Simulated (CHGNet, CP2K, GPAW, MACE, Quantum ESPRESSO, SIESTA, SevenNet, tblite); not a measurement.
## BPO4 (I-4) (96 atoms) in SIESTA

How do the settings of SIESTA change the result for BPO4 (I-4) (96 atoms)? A plane-wave run serves as the yardstick.

Method: the method is named at each step, in SIESTA 5.4.2.

The database entry behind the starting cell is an old determination (1934), so it need not match the best structure at ambient conditions.

**1. Starting point**

The cell holds 96 atoms: 16 B, 16 P and 64 O. Its edges and angles: a = 8.664 Å, b = 8.664 Å, c = 13.280 Å, α = 90.0°, β = 90.0°, γ = 90.0°. It derives from BPO4 (I-4), repeated 2×2×2. BPO4, space group I-4, structure from the Crystallography Open Database, 2 x 2 x 2 conventional cells; every coordinate displaced by a Gaussian of 0.01 Å. Then every atom was moved at random, 0.02 Å r.m.s. a Cartesian component.

The yardstick, on the same geometry:

```
method                                           : Kohn-Sham DFT, PBE, SSSP efficiency 1.3.0 pseudopotentials, plane waves (Quantum ESPRESSO 7.5); sssp-pbe-1.3.0-efficiency, cutoffs 60/480 Ry, Γ point
r.m.s. force component                           : 1.295 eV/Å
longest force                                    : 7.436 eV/Å
pressure                                         : 9.621 GPa
gap (highest filled to lowest empty level) : 7.168 eV
time                                             : 4.9 min on 4 MPI ranks of Arm Neoverse N1, shared host
CPU time                                         : 19 min
```

**2. PBE, DZP, shift 0.01 Ry, mesh 500 Ry**

Method: Kohn-Sham DFT, PBE, PseudoDojo 0.4.1 norm-conserving pseudopotentials (converted to PSML), numerical atomic orbitals (DZP), diagonalisation.

The .psml files are PseudoDojo norm-conserving potentials that we converted to this format, checked against plane waves on the same files for H, C, O, Si, Ge and Ca alone.

Contents of input.fdf:

```
SystemLabel cell
NumberOfAtoms 96
NumberOfSpecies 3
%block ChemicalSpeciesLabel
  1 5 B
  2 15 P
  3 8 O
%endblock ChemicalSpeciesLabel
LatticeConstant 1.0 Ang
%block LatticeVectors
  8.66400 0.00000 0.00000
  0.00000 8.66400 0.00000
  0.00000 0.00000 13.28000
%endblock LatticeVectors
PAO.BasisSize DZP
PAO.EnergyShift 0.01 Ry
XC.Functional GGA
XC.Authors PBE
MeshCutoff 500 Ry
%block kgrid_Monkhorst_Pack
  1 0 0 0.0
  0 1 0 0.0
  0 0 1 0.0
%endblock kgrid_Monkhorst_Pack
SolutionMethod diagon
OccupationFunction FD
ElectronicTemperature 580 K
SCF.Mixer.Method Pulay
SCF.Mixer.Weight 0.15
SCF.Mixer.History 8
SCF.Mix Hamiltonian
MaxSCFIterations 300
SCF.DM.Tolerance 1e-04
SCF.H.Tolerance 1.0e-3 eV
WriteForces T
Write.HirshfeldPop T
Write.VoronoiPop T
Write.DM F
Write.H F
XML.Write F
AtomicCoordinatesFormat Fractional
%block AtomicCoordinatesAndAtomicSpecies
  0.00222 0.24947 0.12595 1
  0.25004 0.99609 0.37240 1
  0.99872 0.00021 0.99842 2
  0.25491 0.24929 0.25203 2
  0.06384 0.12680 0.06492 3
  0.43018 0.37182 0.06632 3
  0.12705 0.42969 0.43247 3
  0.37393 0.06793 0.43820 3
  0.32277 0.37652 0.31603 3
  0.18287 0.11560 0.31324 3
  0.38113 0.18284 0.18733 3
  0.12057 0.32502 0.18105 3
  0.00034 0.24566 0.62376 1
  0.25122 0.00146 0.87364 1
  0.99908 0.99876 0.49937 2
  0.25531 0.25397 0.74906 2
  0.06662 0.12755 0.56213 3
  0.42831 0.36712 0.56681 3
  0.13046 0.43345 0.93149 3
  0.37031 0.07173 0.93573 3
  0.32334 0.38216 0.81126 3
  0.17929 0.11984 0.81453 3
  0.38263 0.18127 0.68625 3
  0.11511 0.31720 0.68393 3
  0.99915 0.74875 0.12678 1
  0.25233 0.49904 0.37507 1
  0.99732 0.50190 0.99947 2
  0.25027 0.74985 0.24886 2
  0.06624 0.62814 0.06474 3
  0.43272 0.87283 0.06264 3
  0.12544 0.93339 0.43779 3
  0.36718 0.56906 0.43199 3
  0.31871 0.88521 0.31606 3
  0.18404 0.62491 0.31673 3
  0.38019 0.68583 0.18676 3
  0.11812 0.82176 0.18463 3
  0.00055 0.75210 0.62460 1
  0.25232 0.50383 0.87581 1
  0.00099 0.49959 0.49987 2
  0.24839 0.74742 0.74908 2
  0.07025 0.63160 0.56433 3
  0.43068 0.87225 0.56646 3
  0.12574 0.93252 0.93406 3
  0.37138 0.56678 0.93216 3
  0.31958 0.87776 0.81620 3
  0.17657 0.61677 0.81562 3
  0.37912 0.67726 0.68686 3
  0.11940 0.81889 0.68580 3
  0.50202 0.25122 0.12578 1
  0.74782 0.99955 0.37521 1
  0.50192 0.99895 0.99935 2
  0.74560 0.25301 0.25317 2
  0.57057 0.12636 0.06672 3
  0.93113 0.37352 0.06732 3
  0.62940 0.43076 0.43525 3
  0.87118 0.07057 0.43422 3
[... 36 atom lines left out ...]
  0.81691 0.88275 0.81705 3
  0.67784 0.62358 0.81641 3
  0.88292 0.68015 0.68548 3
  0.61866 0.82122 0.68388 3
%endblock AtomicCoordinatesAndAtomicSpecies
```

Run with:

```
OMP_NUM_THREADS=1 mpirun -np 4 siesta < input.fdf > output.txt
```

The log of the run:

```text
Version         : 5.4.2
reinit: System Name:
reinit: System Label: cell
initatom: Reading input for the pseudopotentials and atomic orbitals ----------
Species number:   1 Atomic number:    5 Label: B
Species number:   2 Atomic number:   15 Label: P
Species number:   3 Atomic number:    8 Label: O
Ground state valence configuration (from tables):   2s02  2p01  3d00  4f00
Ground state valence configuration (from tables):   3s02  3p03  3d00  4f00
Ground state valence configuration (from tables):   2s02  2p04  3d00  4f00
---- Processing specs for species: B
GGA--PBE XC_GGA_X_PBE--XC_GGA_C_PBE pb
---- Processing specs for species: P
GGA--PBE XC_GGA_X_PBE--XC_GGA_C_PBE pb
---- Processing specs for species: O
GGA--PBE XC_GGA_X_PBE--XC_GGA_C_PBE pb
B pseudopotential only contains V_ls up to l=1 -- lmxkb reset.
P pseudopotential only contains V_ls up to l=2 -- lmxkb reset.
O pseudopotential only contains V_ls up to l=2 -- lmxkb reset.
Using PAO.SplitTailNorm
%block ChemicalSpeciesLabel
    1    5 B                       # Species index, atomic number, species label
    2   15 P                       # Species index, atomic number, species label
    3    8 O                       # Species index, atomic number, species label
%endblock ChemicalSpeciesLabel
%block PAO.Basis                 # Define Basis set
B                     2                    # Species label, number of l-shells
 n=2   0   2                         # n, l, Nzeta
   5.254      3.670
   1.000      1.000
 n=2   1   2 P   1                   # n, l, Nzeta, Polarization, NzetaPol
   6.393      4.475
[...]
P                     2                    # Species label, number of l-shells
 n=3   0   2                         # n, l, Nzeta
[...]
n=3   1   2 P   1                   # n, l, Nzeta, Polarization, NzetaPol
[...]
O                     2                    # Species label, number of l-shells
 n=2   0   2                         # n, l, Nzeta
[...]
n=2   1   2 P   1                   # n, l, Nzeta, Polarization, NzetaPol
   4.300      2.782
   1.000      1.000
%endblock PAO.Basis
coor:   Atomic-coordinates input format  =     Fractional
siesta: System type = bulk
initatomlists: Number of atoms, orbitals, and projectors:     96  1248  1248
siesta: ******************** Simulation parameters ****************************
Total number of electrons:   512.000000
Total ionic charge:   512.000000
 Kpoints in:            1 . Kpoints trimmed:            1
siesta: k-grid: Number of k-points = 1
siesta: k-points from Monkhorst-Pack grid
siesta: k-cutoff (effective) =     4.332 Ang
siesta: k-point supercell and displacements
siesta: k-grid:     1     0     0      0.000
siesta: k-grid:     0     1     0      0.000
siesta: k-grid:     0     0     1      0.000
                     ====================================
                        Single-point calculation
                     ====================================
outcell: Unit cell vectors (Ang):
        8.664000    0.000000    0.000000
        0.000000    8.664000    0.000000
        0.000000    0.000000   13.280000
outcell: Cell vector modules (Ang)   :    8.664000    8.664000   13.280000
outcell: Cell angles (23,13,12) (deg):     90.0000     90.0000     90.0000
outcell: Cell volume (Ang**3)        :    996.8618
Gamma-point calculation with multiply-connected orbital pairs
Folding of H and S implicitly performed
Gamma-point calculation with multiply-connected orbital pairs
Folding of H and S implicitly performed
new_DM -- step:     1
Initializing Density Matrix...
Attempting to read DM from file... Failed...
DM filled with atomic data:
InitMesh: MESH = 120 x 120 x 180 = 2592000
InitMesh: Mesh cutoff (required, used) =   500.000   507.751 Ry
stepf: Fermi-Dirac step function
        iscf     Eharris(eV)        E_KS(eV)     FreeEng(eV)     dDmax    Ef(eV) dHmax(eV)
   scf:    1   -32808.638346   -33077.257239   -33077.257239  1.636232 -6.023201  5.263126
   scf:    2   -33134.303148   -33107.754948   -33107.754948  0.039482 -5.810986  3.266594
   scf:    3   -33138.074547   -33129.244580   -33129.244580  0.073772 -5.578800  0.371025
[...]
scf:    9   -33129.437881   -33129.437814   -33129.437814  0.000367 -5.676806  0.003324
   scf:   10   -33129.437831   -33129.437825   -33129.437825  0.000070 -5.676347  0.000353
SCF Convergence by DM+H criterion
max |DM_out - DM_in|         :     0.0000698064
max |H_out - H_in|      (eV) :     0.0003526667
SCF cycle converged after 10 iterations
Using DM_out to compute the final energy and forces
siesta: E_KS(eV) =           -33129.4378
siesta: E_KS - E_eggbox =    -33129.4378
siesta: Atomic forces (eV/Ang):
     1   -0.831876    0.235885   -0.266771
     2   -1.101776    1.410292    2.127671
     3   -1.465716   -0.482275    0.549040
[...]
95   -0.547803   -0.646386    0.645020
    96    1.842674    0.362340    1.621088
----------------------------------------
   Tot    0.015380   -0.007742   -0.001359
----------------------------------------
   Max    5.619485
   Res    1.327665    sqrt( Sum f_i^2 / 3N )
----------------------------------------
   Max    5.619485    constrained
Stress tensor Voigt[x,y,z,yz,xz,xy] (kbar):     -109.15     -103.48     -103.13      -18.24       -2.89        5.47
(Free)E + p*V (eV/cell)   -33063.9493
Target enthalpy (eV/cell)   -33129.4378
siesta: Program's energy decomposition (eV):
siesta: Ebs     =     -7786.423783
siesta: Eions   =     50249.960509
siesta: Ena     =      8371.876266
siesta: Ekin    =     21970.534906
siesta: Enl     =     -4343.806818
siesta: DEna    =       -51.444634
siesta: DUscf   =        31.204236
siesta: Ex      =     -8238.121920
siesta: Ec      =      -619.719351
siesta: Exc     =     -8857.841271
siesta: Eharris =    -33129.437831
siesta: Etot    =    -33129.437825
siesta: FreeEng =    -33129.437825
siesta: Final energy (eV):
siesta:  Band Struct. =   -7786.423783
siesta:       Kinetic =   21970.534906
siesta:       Hartree =   11174.308025
siesta:         Exch. =   -8238.121920
siesta:         Corr. =    -619.719351
siesta:   Exch.-corr. =   -8857.841271
siesta:  Ion-electron =  -42165.184233
siesta:       Ion-ion =  -15251.255252
siesta:         Total =  -33129.437825
siesta:         Fermi =      -5.676347
siesta: Stress tensor (static) (eV/Ang**3):
siesta:    -0.068128    0.003416   -0.001803
siesta:     0.003414   -0.064587   -0.011383
siesta:    -0.001803   -0.011384   -0.064369
siesta: Cell volume =        996.861819 Ang**3
siesta: Pressure (static):
siesta:                Solid            Molecule  Units
siesta:           0.00071551          0.00076302  Ry/Bohr**3
siesta:           0.06569471          0.07005768  eV/Ang**3
siesta:         105.25452275        112.24477719  kBar
    Orbital volume contribution        =          30.232253 eV
    (Free)E + p_basis*V_orbitals       =      -33099.205571 eV
    (Free)Eharris+ p_basis*V_orbitals  =      -33099.205577 eV
Hirshfeld Atomic Populations:
Atom #   charge [q] valence [e]  Species
     1     0.153949    2.846051  B
     2     0.184730    2.815270  B
     3     0.471121    4.528879  P
     4     0.482423    4.517577  P
     5    -0.159500    6.159500  O
     6    -0.151591    6.151591  O
     7    -0.166034    6.166034  O
[...]
13     0.163352    2.836648  B
[...]
15     0.462409    4.537591  P
[...]
--------------------
 Total     0.000005
Voronoi Atomic Populations:
Atom #   charge [q] valence [e]  Species
[...]
85     0.211596    2.788404  B
    86     0.212980    2.787020  B
    87     0.566475    4.433525  P
    88     0.571911    4.428089  P
[...]
95    -0.170669    6.170669  O
    96    -0.195411    6.195411  O
--------------------
 Total     0.000005
```

Hardware: 4 MPI ranks of Arm Neoverse N1, shared host.

Banners, paths, timers and routine set-up lines are dropped from the logs unmarked, and long logs keep their key lines alone; longer cuts are marked.

Numbers from this run, and their distance from the reference:

```yaml
r_m_s_force_component: 1.328 eV/Å
r_m_s_difference_of_force_components: 172 meV/Å
longest_difference_of_force_vectors: 407 meV/Å
force_difference_over_r_m_s_force: 13.28 %
slope_of_forces_against_the_reference_s: 1.017
correlation_of_force_components: 0.9917
spacing_of_highest_filled_and_lowest_empty_level: 7.917 eV
gap_difference: 0.7487 eV
pressure: 10.53 GPa
pressure_difference: 0.9041 GPa
```

Length of the force difference by element (eV/Å):

```
element  atoms   mean   most
      B     16  0.093   0.23
      O     64   0.36   0.41
      P     16  0.053  0.080
```

Levels nearest the highest filled one (eV from it): -0.33, -0.29, -0.28, -0.25, -0.24, -0.22, -0.17, -0.15, -0.11, -0.10, -0.06, 0.00, 7.92, 8.12, 8.19, 8.26, 8.34, 8.41, 8.42, 8.46, 8.52, 8.56, 8.68, 8.70.

Local excerpt of 9 atoms (numbers count through the whole input) about P63, which bears the longest force; x, y, z are measured from there.

```
atom      x      y      z  distance (Å)  bonds  Hirshfeld charge (e)     Fx     Fy  Fz (eV/Å)
 P63   0.00   0.00   0.00          0.00      4                  0.47   5.62  -2.30       4.18
  O8  -1.05   0.56  -0.79          1.43      2                 -0.14  -5.06   2.53      -3.45
 O42  -0.56  -1.13   0.91          1.56      2                 -0.17  -1.01   0.44      -1.00
 O65   0.66   1.08   0.93          1.57      2                 -0.17   0.29  -1.04      -1.47
 O79   1.16  -0.61  -0.86          1.57      2                 -0.17  -1.45  -1.07       1.56
  B2  -2.12  -0.06  -1.66          2.70      4                  0.18  -1.10   1.41       2.13
 B61   0.05   2.12   1.70          2.72      4                  0.15  -0.20  -0.21      -0.91
 B50   2.19  -0.03  -1.63          2.73      4                  0.15   1.04   0.24       0.73
 B85   0.03  -2.17   1.70          2.76      4                  0.16  -0.19  -0.41      -0.10
```

Forces lie 13 % from the reference's.

The difference per atom is largest on O (0.36 eV/Å on average, against 0.093 on B).

**3. PBE, SZ, shift 0.02 Ry, mesh 500 Ry, order-N, radius 5.5 Å, eta -2.31 eV**

Method: Kohn-Sham DFT, PBE, PseudoDojo 0.4.1 norm-conserving pseudopotentials (converted to PSML), numerical atomic orbitals (SZ), order-N functional with localised wave functions.

Edit input.fdf of step 2 so:

```diff
@@ -14,4 +14,4 @@
 %endblock LatticeVectors
-PAO.BasisSize DZP
-PAO.EnergyShift 0.01 Ry
+PAO.BasisSize SZ
+PAO.EnergyShift 0.02 Ry
 XC.Functional GGA
@@ -24,12 +24,15 @@
 %endblock kgrid_Monkhorst_Pack
-SolutionMethod diagon
-OccupationFunction FD
-ElectronicTemperature 580 K
+SolutionMethod ordern
+ON.Functional Kim
+ON.eta -2.31 eV
+ON.RcLWF 5.5 Ang
+ON.MaxNumIter 1000
+ON.Etol 1.0e-8
 SCF.Mixer.Method Pulay
-SCF.Mixer.Weight 0.15
+SCF.Mixer.Weight 0.2
 SCF.Mixer.History 8
 SCF.Mix Hamiltonian
-MaxSCFIterations 300
-SCF.DM.Tolerance 1e-04
-SCF.H.Tolerance 1.0e-3 eV
+MaxSCFIterations 80
+SCF.DM.Tolerance 1e-03
+SCF.H.Converge F
 WriteForces T
```

The log of the run:

```text
Version         : 5.4.2
reinit: System Name:
reinit: System Label: cell
initatom: Reading input for the pseudopotentials and atomic orbitals ----------
Species number:   1 Atomic number:    5 Label: B
Species number:   2 Atomic number:   15 Label: P
Species number:   3 Atomic number:    8 Label: O
Ground state valence configuration (from tables):   2s02  2p01  3d00  4f00
Ground state valence configuration (from tables):   3s02  3p03  3d00  4f00
Ground state valence configuration (from tables):   2s02  2p04  3d00  4f00
---- Processing specs for species: B
GGA--PBE XC_GGA_X_PBE--XC_GGA_C_PBE pb
---- Processing specs for species: P
GGA--PBE XC_GGA_X_PBE--XC_GGA_C_PBE pb
---- Processing specs for species: O
GGA--PBE XC_GGA_X_PBE--XC_GGA_C_PBE pb
[... lines left out ...]
siesta: FreeEng =    -32808.692041
[... lines left out ...]
cgwf: WARNING: E. increased; resetting CG
[... lines left out ...]
cgwf: WARNING: E. increased; resetting CG
[... lines left out ...]
SCF Convergence by DM criterion
[... lines left out ...]
SCF cycle converged after 9 iterations
[... lines left out ...]
   Max    9.858784
[... lines left out ...]
   Max    9.858784    constrained
Stress tensor Voigt[x,y,z,yz,xz,xy] (kbar):     -501.46     -492.16     -454.62      -26.97       -4.95        7.84
[... lines left out ...]
siesta: Exc     =     -8953.044841
siesta: Eharris =    -32871.117741
siesta: Etot    =    -32871.117702
siesta: FreeEng =    -32871.117702
siesta: Final energy (eV):
siesta:  Band Struct. =   -6970.580019
siesta:       Kinetic =   22640.744021
siesta:       Hartree =   11426.664888
siesta:         Exch. =   -8333.017411
siesta:         Corr. =    -620.027431
siesta:   Exch.-corr. =   -8953.044841
siesta:  Ion-electron =  -42404.868527
siesta:       Ion-ion =  -15580.613243
siesta:         Total =  -32871.117702
siesta: Stress tensor (static) (eV/Ang**3):
siesta:    -0.312985    0.004911   -0.003092
siesta:     0.004894   -0.307183   -0.016829
siesta:    -0.003091   -0.016830   -0.283751
siesta: Cell volume =        996.861819 Ang**3
siesta: Pressure (static):
siesta:                Solid            Molecule  Units
siesta:           0.00328164          0.00395501  Ry/Bohr**3
siesta:           0.30130614          0.36313247  eV/Ang**3
siesta:         482.74565468        581.80236371  kBar
    Orbital volume contribution        =          11.422840 eV
    (Free)E + p_basis*V_orbitals       =      -32859.694862 eV
    (Free)Eharris+ p_basis*V_orbitals  =      -32859.694902 eV
Hirshfeld Atomic Populations:
Atom #   charge [q] valence [e]  Species
     1     0.163329    2.836671  B
     2     0.183016    2.816984  B
     3     0.710297    4.289703  P
     4     0.712624    4.287376  P
     5    -0.220180    6.220180  O
     6    -0.210348    6.210348  O
     7    -0.228819    6.228819  O
[...]
13     0.170507    2.829493  B
[...]
15     0.715596    4.284404  P
[...]
--------------------
 Total    -0.000083
Voronoi Atomic Populations:
Atom #   charge [q] valence [e]  Species
[...]
85     0.278981    2.721019  B
    86     0.281317    2.718683  B
    87     0.777126    4.222874  P
    88     0.789726    4.210274  P
[...]
95    -0.245038    6.245038  O
    96    -0.264211    6.264211  O
--------------------
 Total    -0.000083
```

Numbers from this run, and their distance from the reference:

```yaml
r_m_s_force_component: 2.53 eV/Å
r_m_s_difference_of_force_components: 2088 meV/Å
longest_difference_of_force_vectors: 7005 meV/Å
force_difference_over_r_m_s_force: 161.2 %
slope_of_forces_against_the_reference_s: 1.109
correlation_of_force_components: 0.5678
energy_less_the_same_level_run_s: 0.1898 meV/atom
r_m_s_force_difference_from_the_same_level_run: 2.58 meV/Å
```

This is a coarse setting, run to see what it loses.

Against the first run (13 %), the force difference from the reference is 161 %.

The difference per atom is largest on O (4.3 eV/Å on average, against 1.00 on P).

[end of part 1 of 2]

[Also dropped from logs without a mark: logging warnings of Python, and SIESTA's first energy breakdown and zero terms.]

[Logs are printed without paths, hosts, clocks, repeated set-up lines and the standing remarks that a program may print on its own settings, such as how far it seeks lower states.]

[Hosts, paths, dates, database ids (printed as entryN), source tags and the programs' standing remarks are cut or masked in the printed files.]
